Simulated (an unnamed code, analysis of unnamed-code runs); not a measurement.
# The complex V_Si-P_Si in Si (Fd-3m) at charge 0, part 2 of 2

How does the lattice of Si (Fd-3m) respond to V_Si-P_Si at charge 0, and which states lie at the filling edge? The model is a cell of 216 host atoms with 1 site emptied and 1 P put on a site of the host.

unnamed code; plane-wave PAW DFT, LDA; relaxation and single points of a defect supercell.

So far: The starting structure; Relaxing the atoms, LDA.

## Step 3: Single point

Level of this step: plane-wave PAW DFT, LDA; single point of a neutral defect supercell on the structure relaxed with LDA (unnamed code).

This run also reports how far each state near the gap is spread, and the spin density at the nuclei.

Contents of q0_M1.point/input.yaml:

```yaml
crystal:
  checkpoint: "../q0_M1.relax_smeared.run"
  host: checkpoint
basis:
  ecutwfc: 420
  xc_grid: 2
hamiltonian:
  xc: lda
kpoints:
  mp_grid: { grid: [1, 1, 1] }
magnetization:
  spin_polarized: true
  initial_magnetization: 1
  spin_locking: { lock_magnetization: hard }
scf:
  occupations: { method: fermi_dirac, width: 0.01 }
  max_iter: 60
output:
  forces: true
  eigenvalues: true
  charged_corrections:
    epsilon: 13.23
    static_epsilon: 13.23
    defect_position: [0.416667, 0.416667, 0.416667]
  eigenstates: { localisation: true }
  populations: true
  efg: {}
checkpoint:
  write: "../q0_M1.point.run"
  compress: false
  write_wavefunctions: false
  write_every: 100000
```

Command:

```bash
dft run input.yaml --threads 4 --pin off --max-ram 18841MiB --backend cpu --events-out ev --progress --plain --runs-dir out
```

Numbers of over 12 decimals in the logs are rounded to 6 here.

What it wrote:

```text
[...]
crystal.checkpoint: the structure is that of <dir>, a `relax` run, at its step 11: its result, under lda at a charge of 0 e; 215 atoms read, 0 with a starting moment; no density is read with it (checkpoint.read); crystal.structure_sha256 for this input is
[...]
Crystal: 215 atoms, lattice volume = 4256.168 Å³
Basis set: ecut = 420 eV, 83119 PW (Γ), exchange–correlation on 240×240×240 points (8 copies of the dense FFT grid, shifted against one another)
Bands: 646, of which v1, the nominal top of the filled ones, is band 431 counted from 1 (430 counted from 0)
Symmetry: 1 space group operations
[...]
k-points: 1
[...]
Starting moments: Σ|m| = 1 μB on 215 of 215 sites
[...]
SCF iter   1: F=—  HF=-131000.114643 eV  |F-HF|=—  |Δ(HF+E_count)|=         —  Δρ=2.36e-2 (↑2.36e-2 ↓2.36e-2)  dr2=9.13e1  dr2_m=2.89e-2  M=1.000 μB ∫|m|=1.004 μB  β_m=0.30  ethr=3.10e-3  ⟨swp⟩=9.0  Hψ=7936  notcnv=0  defer=112
[...]
SCF iter  10: F=-130970.781515 eV  HF=-130970.781515 eV  |F-HF|=5.28e-9  |Δ(HF+E_count)|=   7.41e-8  Δρ=2.14e-7 (↑2.14e-7 ↓2.12e-7)  dr2=1.55e-8  dr2_m=3.04e-11  M=1.000 μB ∫|m|=1.089 μB  ethr=1.16e-11  ⟨swp⟩=16.5  Hψ=9229  notcnv=0
SCF 1 converged in 10 iterations: F = -130970.781515 eV  dr2 = 1.55e-8
[...]
SCF converged after 10 iterations
Stability checked in part: among states of this total moment the steps that led to this state did not find it unstable. No probe was made; neither looks for a lower state of another moment (fixed_total_moment; see scf.lower_state_search)
Magnetization: 1.0000 μB (431.0000 up, 430.0000 down)
Absolute magnetization: 1.0917 μB (∫|ρ↑−ρ↓|, with the PAW one-centre terms)
[...]
Per-site moments (μB) at R_I (Å): [(0.000992195, 0.963680), (0.000366477, 0.962869), (0.000357624, 0.962843), [... 212 left out ...]
Free energy (F): -130970.781515 eV
[...]
Internal energy: -130970.781515 eV  (E = F + TS)
E sigma→0 (E₀):  -130970.781515 eV
Entropy (-TS):   -0.000000 eV (-0.000 meV/atom)
Fermi energy:    6.479520 (↑ 6.565646, ↓ 6.384492) eV
[...]
--- Forces (eV/Å), atoms counted from 1 ---
  atom   1  Si    -0.00001038     0.00045253    -0.00029743
  atom   2  Si    -0.00009298     0.00034080    -0.00035051
  [... 36 atoms left out ...]
  atom  39  Si     0.00027931    -0.00076857     0.00109931
  atom  40  Si     0.00026345     0.00182841     0.00001082
  [... 45 atoms left out ...]
  atom  86  Si    -0.00006013     0.00103538     0.00022886
  [... 1 atom left out ...]
  atom  88  Si     0.00062584    -0.00042377     0.00005534
  [... 13 atoms left out ...]
  atom 102  Si     0.00054648     0.00030554    -0.00017376
  atom 103  Si    -0.00047146    -0.00099443     0.00082106
  [... 1 atom left out ...]
  atom 105  P     -0.00004620     0.00079779     0.00193465
  atom 106  Si    -0.00008923     0.00006922    -0.00315991
  atom 107  Si     0.00010956    -0.00003513     0.00236763
  atom 108  Si    -0.00111519     0.00042574     0.00024561
  [... 107 atoms left out ...]
  max |Σ_I F_I| component: 5.26e-7 eV/Å
--- PAW observables at the nuclei: V_zz in 10²¹ V/m², potentials from the cell's mean, atoms counted from 1 ---
  [... 76 lines on atoms farther from the defect left out ...]
  atom  39  Si V_zz =    +0.658063   η = 0.7147   by run symmetry: allowed
            electrostatic potential = -1358.907144 V   contact ρ = 12692.339304 e/Å³   contact ρ_s (e/Å³): all electrons +0.183795, valence +0.189509
  atom  40  Si V_zz =    +1.808807   η = 0.6205   by run symmetry: allowed
[...]
atom  86  Si V_zz =    +0.664102   η = 0.7215   by run symmetry: allowed
[...]
atom  88  Si V_zz =    +1.812533   η = 0.6235   by run symmetry: allowed
[...]
atom 102  Si V_zz =    +0.794743   η = 0.4003   by run symmetry: allowed
[...]
atom 103  Si V_zz =    +0.782193   η = 0.4185   by run symmetry: allowed
[...]
atom 105  P  V_zz =    -6.245552   η = 0.0300   by run symmetry: allowed
[...]
atom 106  Si V_zz =    +2.978916   η = 0.7491   by run symmetry: allowed
[...]
atom 107  Si V_zz =    +2.977224   η = 0.7432   by run symmetry: allowed
[...]
atom 108  Si V_zz =    +2.241788   η = 0.3182   by run symmetry: allowed
[...]
--- Band table (eV) ---
[...]
--- Löwdin populations: 215 sites ---
  site symbol       q [e]    m [muB]
     0     Si      3.9629     0.0022
     1     Si      3.9631     0.0006
  [... 36 atoms left out ...]
    38     Si      3.9703     0.0395
    39     Si      3.9532     0.0102
  [... 45 atoms left out ...]
    85     Si      3.9704     0.0400
  [... 1 atom left out ...]
    87     Si      3.9533     0.0110
  [... 13 atoms left out ...]
   101     Si      3.9526     0.0093
   102     Si      3.9527     0.0097
  [... 1 atom left out ...]
   104      P      5.1191     0.0069
   105     Si      3.9628     0.0256
   106     Si      3.9627     0.0235
   107     Si      4.0537     0.3662
  [... 107 atoms left out ...]
  spilling = 0.009142 (of n_electrons = 861.000000)
```

Wall time 5.1 min (4 threads of Arm Neoverse V2, shared host); peak memory 11 GiB; 20 min of CPU time.

Reading the cycles: dr2 is the Hartree energy of the density residual (eV), the measure of convergence; HF is the Harris–Foulkes estimate of the energy, which meets the free energy F at convergence.

States next to the filling edge at the first k-point, on the run's own zero (eigenstates.tsv). The participation number counts the atoms that a state is spread over, of 215; bands count from 0.

```csv
spin,band,energy (eV),occupation,participation,largest share on,share
down,424,5.652,1.00,148.9,Si110,0.02
down,425,5.695,1.00,122.0,Si112,0.02
down,426,5.740,1.00,65.4,P105,0.10
down,427,6.073,1.00,130.6,Si108,0.05
down,428,6.096,1.00,181.8,Si107,0.02
down,429,6.219,1.00,191.2,P105,0.02
down,430,6.550,0.00,17.9,Si108,0.21
down,431,6.738,0.00,75.7,Si107,0.06
down,432,6.744,0.00,188.2,Si108,0.01
down,433,6.754,0.00,198.0,Si31,0.01
down,434,6.764,0.00,199.5,Si27,0.01
up,425,5.688,1.00,124.3,Si112,0.02
up,426,5.732,1.00,66.2,P105,0.10
up,427,6.029,1.00,77.9,Si108,0.09
up,428,6.092,1.00,180.3,Si107,0.02
up,429,6.214,1.00,192.6,P105,0.02
up,430,6.409,1.00,24.0,Si108,0.18
up,431,6.727,0.00,59.4,Si107,0.07
up,432,6.736,0.00,177.9,Si106,0.01
up,433,6.748,0.00,194.9,Si16,0.01
up,434,6.761,0.00,200.8,P105,0.01
up,435,6.770,0.00,192.2,Si70,0.01
```

Under LDA at the zone centre alone, the highest filled state is spin up, spread over 24 of 215 atoms, and the lowest empty one, 0.14 eV above it, is spin down, spread over 18 of 215 atoms.

Löwdin populations of the atoms near the centre, and their excess over far atoms of the same element, which can also hold differences between inequivalent host sites (the log counts sites from 0):

```
 atom  distance from the centre (Å)  electrons  excess
Si107                          1.89      3.963   0.000
Si106                          1.90      3.963   0.000
Si108                          2.18      4.054   0.090
 P105                          2.26      5.119       -
 Si88                          3.52      3.953  -0.010
 Si40                          3.52      3.953  -0.010
 Si86                          3.71      3.970   0.007
 Si39                          3.72      3.970   0.007
```

The largest moments in the atoms' spheres: Si108 0.13, Si86 0.02, Si39 0.02, Si106 0.02, Si200 0.02, Si107 0.02 μB.

Isotropic hyperfine couplings from the contact spin densities (Fermi contact term with core polarisation, no dipolar part), the largest:

```
 atom  isotope  distance from the centre (Å)  contact spin density (e/Å³)  A (MHz)
Si108     29Si                          2.18                         2.13   -279.9
Si106     29Si                          1.90                        0.332    -43.8
Si107     29Si                          1.89                        0.313    -41.3
 Si86     29Si                          3.71                        0.188    -24.8
 P105      31P                          2.26                       0.0920     24.7
 Si39     29Si                          3.72                        0.184    -24.2
Si122     29Si                          5.86                        0.141    -18.6
Si169     29Si                          5.86                        0.141    -18.5
Si200     29Si                          5.89                        0.113    -14.9
Si111     29Si                          3.81                       0.0754     -9.9
```

From the caveats of place-levels on the LDA run of this state at the zone centre alone, each cut to its opening words:

- charge 0 (1 μB): its only k-point is the zone centre, where a defect's energies can be off by tenths of an eV or more
- charge 0 (1 μB): its displacements don't fall off away from the defect: farther atoms stand 0.016 Å off the host's places

## Step 4: Outcome

```
charge                                                                 : 0
total moment                                                           : 1.00 μB, locked in the input
energy gained in the first finished relaxation of this state as set up : 4.26 eV, from the randomly displaced start
largest displacement from the ideal sites                              : 0.53 Å
atoms nearest to the centre                                            : Si 1.89, Si 1.90, Si 2.18, P 2.26, Si 3.52, Si 3.52 Å
highest filled state at the first k-point                              : spin up, spread over 24 of 215 atoms
lowest empty state at the first k-point                                : 0.14 eV above it, spin down, spread over 18 of 215 atoms
largest contact hyperfine coupling                                     : -280 MHz (29Si, Si108)
```

In words: At charge 0 the cell relaxes by 4.26 eV from its start (a figure that depends in part on that start) in its first finished relaxation; after the last one (LDA) atoms stand up to 0.53 Å from the ideal sites; at the first k-point the highest filled state is spread over 24 of 215 atoms and the lowest empty one lies 0.14 eV above it. place-levels (LDA) holds charge 0 at 1 μB, and puts (0/−1) at 0.38 eV above the valence top, with a gap of 0.44 eV. The energy fell by 4.264 eV from the randomly displaced start; against the sites as typed, Si107 ends farthest off, by 0.53 Å, once the mean shift is taken out. What this leaves open: LDA makes the gap too small and tends to spread out bound carriers.

[Logs are printed without paths, hosts, clocks, repeated set-up lines and the standing remarks that a program may print on its own settings, such as how far it seeks lower states.]

[Hosts, paths, dates, database ids (printed as entryN), source tags and the programs' standing remarks are cut or masked in the printed files.]

[A defect's name tells the site on which it was built; relaxed atoms can leave that site.]

[For some hosts the program warned that the k-mesh of the response run may be too coarse for force constants and the static dielectric constant; such warnings are not shown here.]
